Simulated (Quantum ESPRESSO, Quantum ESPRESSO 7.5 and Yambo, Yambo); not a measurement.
# Quasiparticle gap of CuCl (Nantokite) in Yambo

How does a plane-wave GW calculation on CuCl (Nantokite) run from the first input to the gap?

Main program and level: Quantum ESPRESSO 7.5 and Yambo 5.3.0; PBE and many-body steps on it, plane waves.

The database entry behind the starting cell differs from later determinations by our own check (0.1 to 0.3 % short, probably kX units), so it need not match the best structure at ambient conditions.

In doubt: a PseudoDojo file used here is known to give poor structures and forces, which bears on pressures, cells, forces and phonons.

### 1. The structure

Symmetry: F-43m, No. 216, cubic system. The conventional cell has a = 5.406 Å, b = 5.406 Å, c = 5.406 Å, α = 90.00°, β = 90.00°, γ = 90.00°. Nearest to Cu lie 4 Cl at 2.34 Å. Nearest to Cl lie 4 Cu at 2.34 Å. Farther neighbours and most contacts between anions are not listed.

The cell and positions come from the Crystallography Open Database and are kept as given unless a step says otherwise.

### 2. Ground state

This step: Quantum ESPRESSO 7.5; DFT, PBE, plane waves, norm-conserving pseudopotentials.

The ground-state density comes first.

File pw.in:

```
&control
  calculation = 'scf'
  prefix = 'x'
  outdir = 'o'
  pseudo_dir = 'pseudo'
/
&system
  ibrav = 0
  nat = 2
  ntyp = 2
  ecutwfc = 84.0
  nbnd = 18
  force_symmorphic = .true.
/
&electrons
  conv_thr = 1e-10
  electron_maxstep = 80
  mixing_beta = 0.5
/
ATOMIC_SPECIES
  Cu 63.546 Cu.upf
  Cl 35.45 Cl.upf
CELL_PARAMETERS angstrom
  -0.0000000000 2.7028500000 2.7028500000
  2.7028500000 -0.0000000000 2.7028500000
  2.7028500000 2.7028500000 -0.0000000000
ATOMIC_POSITIONS crystal
  Cu 0.0000000000 0.0000000000 0.0000000000
  Cl 0.2500000000 0.2500000000 0.2500000000
K_POINTS automatic
  6 6 6 0 0 0
```

On the command line:

```console
OMP_NUM_THREADS=1 mpirun -n 4 pw.x -nk 4 -in pw.in > pw.out
```

The log of the run:

```text
Program PWSCF v.7.5 starts

     This program is part of the open-source Quantum ESPRESSO suite
     for quantum simulation of materials; please cite
         "P. Giannozzi et al., J. Phys.:Condens. Matter 21 395502 (2009);
         "P. Giannozzi et al., J. Phys.:Condens. Matter 29 465901 (2017);
         "P. Giannozzi et al., J. Chem. Phys. 152 154105 (2020);
     in publications or presentations arising from this work. More details at
     Message from routine setup:
     using ibrav=0 with symmetry is DISCOURAGED, use correct ibrav instead

     G-vector sticks info

     bravais-lattice index     =            0
     lattice parameter (alat)  =       7.2233  a.u.
     unit-cell volume          =     266.4971 (a.u.)^3
     number of atoms/cell      =            2
     number of atomic types    =            2
     number of electrons       =        26.00
     number of Kohn-Sham states=           18
     kinetic-energy cutoff     =      84.0000  Ry
     charge density cutoff     =     336.0000  Ry
     scf convergence threshold =      1.0E-10
     mixing beta               =       0.5000
     number of iterations used =            8  plain     mixing
     Exchange-correlation= PBE
                           (   1   4   3   4   0   0   0)

     celldm(1)=   7.223303  celldm(2)=   0.000000  celldm(3)=   0.000000
     celldm(4)=   0.000000  celldm(5)=   0.000000  celldm(6)=   0.000000

     crystal axes: (cart. coord. in units of alat)
               a(1) = (  -0.000000   0.707107   0.707107 )
               a(2) = (   0.707107  -0.000000   0.707107 )
               a(3) = (   0.707107   0.707107  -0.000000 )

     reciprocal axes: (cart. coord. in units 2 pi/alat)
               b(1) = ( -0.707107  0.707107  0.707107 )
               b(2) = (  0.707107 -0.707107  0.707107 )
               b(3) = (  0.707107  0.707107 -0.707107 )
     Pseudo is Norm-conserving + core correction, Zval = 19.0
     Generated using ONCVPSP code by D. R. Hamann
     Using radial grid of 1492 points,  6 beta functions with:
     Pseudo is Norm-conserving + core correction, Zval =  7.0
     Generated using ONCVPSP code by D. R. Hamann
     Using radial grid of 1028 points,  6 beta functions with:
     Cu               19.00    63.54600     Cu( 1.00)
     Cl                7.00    35.45000     Cl( 1.00)

     24 Sym. Ops. (no inversion) found

   Cartesian axes

     site n.     atom                  positions (alat units)
         1        Cu     tau(   1) = (   0.0000000   0.0000000   0.0000000  )
         2        Cl     tau(   2) = (   0.3535534   0.3535534   0.3535534  )

     number of k points=    16
                       cart. coord. in units 2pi/alat
        k(    1) = (   0.0000000   0.0000000   0.0000000), wk =   0.0092593
        k(    2) = (   0.1178511   0.1178511  -0.1178511), wk =   0.0740741
        k(    3) = (   0.2357023   0.2357023  -0.2357023), wk =   0.0740741
        k(    4) = (  -0.3535534  -0.3535534   0.3535534), wk =   0.0370370
        k(    5) = (   0.2357023   0.0000000  -0.0000000), wk =   0.0555556
        k(    6) = (   0.3535534   0.1178511  -0.1178511), wk =   0.2222222
        k(    7) = (  -0.2357023  -0.4714045   0.4714045), wk =   0.2222222
        k(    8) = (  -0.1178511  -0.3535534   0.3535534), wk =   0.2222222
        k(    9) = (   0.0000000  -0.2357023   0.2357023), wk =   0.1111111
        k(   10) = (   0.4714045   0.0000000  -0.0000000), wk =   0.0555556
     [... 4 further rows ...]
        k(   15) = (  -0.1178511  -0.3535534   0.5892557), wk =   0.2222222
        k(   16) = (  -0.7071068   0.2357023   0.0000000), wk =   0.1111111

     Dense  grid:    27725 G-vectors     FFT dimensions: (  45,  45,  45)

     Initial potential from superposition of free atoms

     starting charge      25.9997, renormalised to      26.0000
     Starting wfcs are   14 randomized atomic wfcs +    4 random wfcs

     per-process dynamical memory:    25.9 Mb

     Self-consistent Calculation

     iteration #  1     ecut=    84.00 Ry     beta= 0.50

     Threshold (ethr) on eigenvalues was too large:
     Diagonalizing with lowered threshold

     total energy              =    -412.04303022 Ry
     estimated scf accuracy    <       0.06510669 Ry

     iteration #  2     ecut=    84.00 Ry     beta= 0.50

     total energy              =    -412.06420816 Ry
     estimated scf accuracy    <       0.04481230 Ry

     iteration #  3     ecut=    84.00 Ry     beta= 0.50

     total energy              =    -412.07073423 Ry
     estimated scf accuracy    <       0.00107357 Ry

     iteration #  4     ecut=    84.00 Ry     beta= 0.50

     total energy              =    -412.07090822 Ry
     estimated scf accuracy    <       0.00026718 Ry

     iteration #  5     ecut=    84.00 Ry     beta= 0.50

     total energy              =    -412.07096997 Ry
     estimated scf accuracy    <       0.00005000 Ry

     iteration #  6     ecut=    84.00 Ry     beta= 0.50

     total energy              =    -412.07098227 Ry
     estimated scf accuracy    <       0.00001583 Ry

     iteration #  7     ecut=    84.00 Ry     beta= 0.50

     total energy              =    -412.07098743 Ry
     estimated scf accuracy    <       0.00000475 Ry

     iteration #  8     ecut=    84.00 Ry     beta= 0.50

     total energy              =    -412.07098796 Ry
     estimated scf accuracy    <       0.00000015 Ry

     iteration #  9     ecut=    84.00 Ry     beta= 0.50

     total energy              =    -412.07098803 Ry
     estimated scf accuracy    <       0.00000003 Ry

     iteration # 10     ecut=    84.00 Ry     beta= 0.50

     total energy              =    -412.07098803 Ry
     estimated scf accuracy    <          4.5E-09 Ry

     iteration # 11     ecut=    84.00 Ry     beta= 0.50

     total energy              =    -412.07098803 Ry
     estimated scf accuracy    <          6.7E-10 Ry

     iteration # 12     ecut=    84.00 Ry     beta= 0.50

     End of self-consistent calculation

          k = 0.0000 0.0000 0.0000 (  3479 PWs)   bands (ev):

  -103.4664 -60.9045 -60.9045 -60.9045  -9.4411   2.6623   2.6623   2.6623
     6.1266   6.1266   7.6222   7.6222   7.6222   8.1554  14.2633  14.2633
    14.2633  19.0394

          k = 0.1179 0.1179-0.1179 (  3482 PWs)   bands (ev):

  -103.4664 -60.9046 -60.9045 -60.9045  -9.3348   2.1625   2.6692   2.6692
     6.1146   6.1146   7.0930   7.4968   7.4968   9.1595  13.7750  14.5814
    14.5814  18.3956

          k = 0.2357 0.2357-0.2357 (  3464 PWs)   bands (ev):

  -103.4664 -60.9048 -60.9045 -60.9045  -9.1095   1.3303   2.6775   2.6775
     6.1435   6.1435   6.5098   7.2227   7.2227  10.2641  13.8221  14.7938
    14.7938  18.8541

          k =-0.3536-0.3536 0.3536 (  3444 PWs)   bands (ev):

     [... further k-points ...]

     highest occupied, lowest unoccupied level (ev):     7.6222    8.1554

!    total energy              =    -412.07098803 Ry
     estimated scf accuracy    <          1.5E-11 Ry

     The total energy is the sum of the following terms:
     one-electron contribution =    -321.44839033 Ry
     hartree contribution      =     170.02892438 Ry
     xc contribution           =     -55.75201323 Ry
     ewald contribution        =    -204.89950885 Ry

     convergence has been achieved in  12 iterations

     XML data file, charge density, pseudopotentials, collected wavefunctions

=------------------------------------------------------------------------------=
   JOB DONE.
=------------------------------------------------------------------------------=
```

Wall time 7.4 s (4 MPI ranks of Arm Neoverse V1, shared host); peak memory 0.25 GiB.

Numbers from this step:

```yaml
total_energy: -5606.5114 eV
gap: 0.5332 eV
k_of_the_valence_top: 0, 0, 0
k_of_the_conduction_bottom: 0, 0, 0
least_direct_gap: 0.5332 eV
```

The gap is direct, at Γ.

### 3. Bands along the symmetry lines

Levels along a band path, at the cheap level, show where the edges lie and whether the meshes to come will hold them.

File pw.in:

```
&control
  calculation = 'bands'
  prefix = 'x'
  outdir = 'o'
  pseudo_dir = 'pseudo'
/
&system
  ibrav = 0
  nat = 2
  ntyp = 2
  ecutwfc = 84.0
  nbnd = 19
  force_symmorphic = .true.
/
&electrons
  conv_thr = 1e-9
  electron_maxstep = 80
  diago_full_acc = .true.
  diago_thr_init = 5e-6
/
ATOMIC_SPECIES
  Cu 63.546 Cu.upf
  Cl 35.45 Cl.upf
CELL_PARAMETERS angstrom
  -0.0000000000 2.7028500000 2.7028500000
  2.7028500000 -0.0000000000 2.7028500000
  2.7028500000 2.7028500000 -0.0000000000
ATOMIC_POSITIONS crystal
  Cu 0.0000000000 0.0000000000 0.0000000000
  Cl 0.2500000000 0.2500000000 0.2500000000
K_POINTS crystal
  50
  0.00000000 0.00000000 0.00000000 1
  -0.06250000 -0.06250000 0.00000000 1
  -0.12500000 -0.12500000 0.00000000 1
  -0.18750000 -0.18750000 0.00000000 1
  -0.25000000 -0.25000000 0.00000000 1
  -0.31250000 -0.31250000 0.00000000 1
  -0.37500000 -0.37500000 0.00000000 1
  -0.43750000 -0.43750000 0.00000000 1
  -0.50000000 -0.50000000 0.00000000 1
  -0.48437500 -0.48437500 0.03125000 1
  -0.46875000 -0.46875000 0.06250000 1
  -0.45312500 -0.45312500 0.09375000 1
  -0.43750000 -0.43750000 0.12500000 1
  -0.42187500 -0.42187500 0.15625000 1
  -0.40625000 -0.40625000 0.18750000 1
  -0.39062500 -0.39062500 0.21875000 1
  -0.37500000 -0.37500000 0.25000000 1
  -0.37500000 0.00000000 0.37500000 1
  -0.32812500 0.00000000 0.32812500 1
  -0.28125000 0.00000000 0.28125000 1
  -0.23437500 0.00000000 0.23437500 1
  -0.18750000 0.00000000 0.18750000 1
  -0.14062500 0.00000000 0.14062500 1
  -0.09375000 0.00000000 0.09375000 1
  -0.04687500 0.00000000 0.04687500 1
  0.00000000 0.00000000 0.00000000 1
  0.00000000 0.00000000 0.06250000 1
  0.00000000 0.00000000 0.12500000 1
  0.00000000 0.00000000 0.18750000 1
  0.00000000 0.00000000 0.25000000 1
  0.00000000 0.00000000 0.31250000 1
  0.00000000 0.00000000 0.37500000 1
  0.00000000 0.00000000 0.43750000 1
  -0.00000000 -0.00000000 0.50000000 1
  -0.06250000 -0.03125000 0.46875000 1
  -0.12500000 -0.06250000 0.43750000 1
  -0.18750000 -0.09375000 0.40625000 1
  -0.25000000 -0.12500000 0.37500000 1
  -0.31250000 -0.15625000 0.34375000 1
  -0.37500000 -0.18750000 0.31250000 1
  -0.43750000 -0.21875000 0.28125000 1
  -0.50000000 -0.25000000 0.25000000 1
  -0.50000000 -0.28125000 0.21875000 1
  -0.50000000 -0.31250000 0.18750000 1
  -0.50000000 -0.34375000 0.15625000 1
  -0.50000000 -0.37500000 0.12500000 1
  -0.50000000 -0.40625000 0.09375000 1
  -0.50000000 -0.43750000 0.06250000 1
  -0.50000000 -0.46875000 0.03125000 1
  -0.50000000 -0.50000000 0.00000000 1
```

The log of the run:

```text
[banner, memory and clock lines left out]
Program PWSCF v.7.5 starts

     Atomic positions and unit cell read from directory:
     o/x.save/

     Message from routine setup:
     using ibrav=0 with symmetry is DISCOURAGED, use correct ibrav instead

     G-vector sticks info

     bravais-lattice index     =            0
     lattice parameter (alat)  =       7.2233  a.u.
     unit-cell volume          =     266.4971 (a.u.)^3
     number of atoms/cell      =            2
     number of atomic types    =            2
     number of electrons       =        26.00
     number of Kohn-Sham states=           19
     kinetic-energy cutoff     =      84.0000  Ry
     charge density cutoff     =     336.0000  Ry
     Exchange-correlation= PBE
                           (   1   4   3   4   0   0   0)

     celldm(1)=   7.223303  celldm(2)=   0.000000  celldm(3)=   0.000000
     celldm(4)=   0.000000  celldm(5)=   0.000000  celldm(6)=   0.000000

     crystal axes: (cart. coord. in units of alat)
               a(1) = (  -0.000000   0.707107   0.707107 )
               a(2) = (   0.707107  -0.000000   0.707107 )
               a(3) = (   0.707107   0.707107  -0.000000 )

     reciprocal axes: (cart. coord. in units 2 pi/alat)
               b(1) = ( -0.707107  0.707107  0.707107 )
               b(2) = (  0.707107 -0.707107  0.707107 )
               b(3) = (  0.707107  0.707107 -0.707107 )
     Pseudo is Norm-conserving + core correction, Zval = 19.0
     Generated using ONCVPSP code by D. R. Hamann
     Using radial grid of 1492 points,  6 beta functions with:
     Pseudo is Norm-conserving + core correction, Zval =  7.0
     Generated using ONCVPSP code by D. R. Hamann
     Using radial grid of 1028 points,  6 beta functions with:
     Cu               19.00    63.54600     Cu( 1.00)
     Cl                7.00    35.45000     Cl( 1.00)

     24 Sym. Ops. (no inversion) found

   Cartesian axes

     site n.     atom                  positions (alat units)
         1        Cu     tau(   1) = (   0.0000000   0.0000000   0.0000000  )
         2        Cl     tau(   2) = (   0.3535534   0.3535534   0.3535534  )

     number of k points=    50
                       cart. coord. in units 2pi/alat
        k(    1) = (   0.0000000   0.0000000   0.0000000), wk =   0.0400000
        k(    2) = (   0.0000000   0.0000000  -0.0883883), wk =   0.0400000
        k(    3) = (   0.0000000   0.0000000  -0.1767767), wk =   0.0400000
[...]
[... 38 further rows ...]
        k(   49) = (   0.0441942  -0.0000000  -0.7071068), wk =   0.0400000
        k(   50) = (   0.0000000   0.0000000  -0.7071068), wk =   0.0400000

     Dense  grid:    27725 G-vectors     FFT dimensions: (  45,  45,  45)

     The potential is recalculated from file :
     o/x.save/charge-density

     Starting wfcs are   14 randomized atomic wfcs +    5 random wfcs

     Band Structure Calculation

     End of band structure calculation

          k = 0.0000 0.0000 0.0000 (  3479 PWs)   bands (ev):

  -103.4665 -60.9046 -60.9046 -60.9046  -9.4411   2.6623   2.6623   2.6623
     6.1266   6.1266   7.6222   7.6222   7.6222   8.1554  14.2633  14.2633
    14.2633  19.0394  19.0395

          k = 0.0000 0.0000-0.0884 (  3483 PWs)   bands (ev):

  -103.4665 -60.9046 -60.9046 -60.9046  -9.4199   2.5682   2.6568   2.6568
[...]
14.3672  18.5788  19.0708

          k = 0.0000 0.0000-0.1768 (  3475 PWs)   bands (ev):

[...]
14.6695  17.6173  19.1633

          k =-0.0000 0.0000-0.2652 (  3487 PWs)   bands (ev):

[...]
k = 0.0000 0.0000-0.3536 (  3479 PWs)   bands (ev):

[...]
k = 0.0000-0.0000-0.4419 (  3467 PWs)   bands (ev):

[...]
k =-0.0000 0.0000-0.5303 (  3451 PWs)   bands (ev):

[...]
k = 0.0000-0.0000-0.6187 (  3443 PWs)   bands (ev):

[...]
k = 0.5303-0.0000-0.5303 (  3444 PWs)   bands (ev):

[...]
k = 0.0000 0.0000 0.0000 (  3479 PWs)   bands (ev):

[...]
k = 0.1326 0.0000-0.7071 (  3448 PWs)   bands (ev):

[...]
k = 0.0884-0.0000-0.7071 (  3452 PWs)   bands (ev):

[...]
k = 0.0442-0.0000-0.7071 (  3458 PWs)   bands (ev):

[...]
18.3747  18.5952  20.2421

          k = 0.0000 0.0000-0.7071 (  3490 PWs)   bands (ev):

  -103.4665 -60.9051 -60.9048 -60.9048  -8.8450   1.0101   2.5332   2.5332
     5.9991   6.2344   6.3166   6.5166   6.5166  11.0414  12.0577  16.3816
    18.5827  18.5827  20.1345

     XML data file, pseudopotentials, collected wavefunctions
```

Run time: 5.7 s. Hardware: 4 MPI ranks; peak memory 0.22 GiB; 23 s of CPU time.

This step gave:

* gap: 0.5333 eV
* k of the valence top: 0, 0, 0
* k of the conduction bottom: 0, 0, 0
* least direct gap: 0.5333 eV

The gap is 0.533 eV, as in the run before at this level.

Electronic bands along the path, in eV, zero at the top of the highest filled band:

| point | band 10 | band 11 | band 12 | band 13 | band 14 | band 15 | band 16 | band 17 |
| --- | --- | --- | --- | --- | --- | --- | --- | --- |
| Γ | -1.50 | 0.00 | 0.00 | 0.00 | 0.53 | 6.64 | 6.64 | 6.64 |
| halfway | -1.40 | -0.64 | -0.60 | -0.60 | 2.81 | 4.95 | 8.15 | 8.15 |
| X | -1.39 | -1.31 | -1.11 | -1.11 | 3.42 | 4.44 | 8.76 | 10.96 |
| halfway | -1.42 | -1.35 | -1.04 | -1.04 | 3.70 | 4.63 | 8.52 | 10.18 |
| U | -1.42 | -1.34 | -1.03 | -0.88 | 4.19 | 5.09 | 8.04 | 9.13 |
| jump to K | -1.42 | -1.34 | -1.03 | -0.88 | 4.19 | 5.09 | 8.04 | 9.13 |
| halfway | -1.44 | -0.92 | -0.73 | -0.26 | 2.99 | 5.91 | 6.68 | 7.45 |
| Γ | -1.50 | 0.00 | 0.00 | 0.00 | 0.53 | 6.64 | 6.64 | 6.64 |
| halfway | -1.50 | -0.84 | -0.26 | -0.26 | 2.19 | 6.00 | 7.14 | 7.14 |
| L | -1.42 | -1.37 | -0.57 | -0.57 | 2.88 | 6.80 | 7.08 | 7.08 |
| halfway | -1.47 | -1.32 | -0.90 | -0.69 | 4.13 | 5.57 | 6.98 | 8.22 |
| W | -1.59 | -1.32 | -1.12 | -0.79 | 5.03 | 5.20 | 7.39 | 7.77 |
| halfway | -1.52 | -1.32 | -1.11 | -0.91 | 4.04 | 4.77 | 8.30 | 9.07 |
| X | -1.39 | -1.31 | -1.11 | -1.11 | 3.42 | 4.44 | 8.76 | 10.96 |

(Continued in part 2 of 2.)

[Paths, hosts, dates, memory and timing lines, banners, echoed tables and standing remarks are left out of the program output.]

[Logs are printed without paths, hosts, clocks, repeated set-up lines and the standing remarks that a program may print on its own settings, such as how far it seeks lower states.]

[Runs of the session that timed out or met a known fault of the program may be left out.]

[Hosts, paths, dates, database ids (printed as entryN), source tags and the programs' standing remarks are cut or masked in the printed files.]
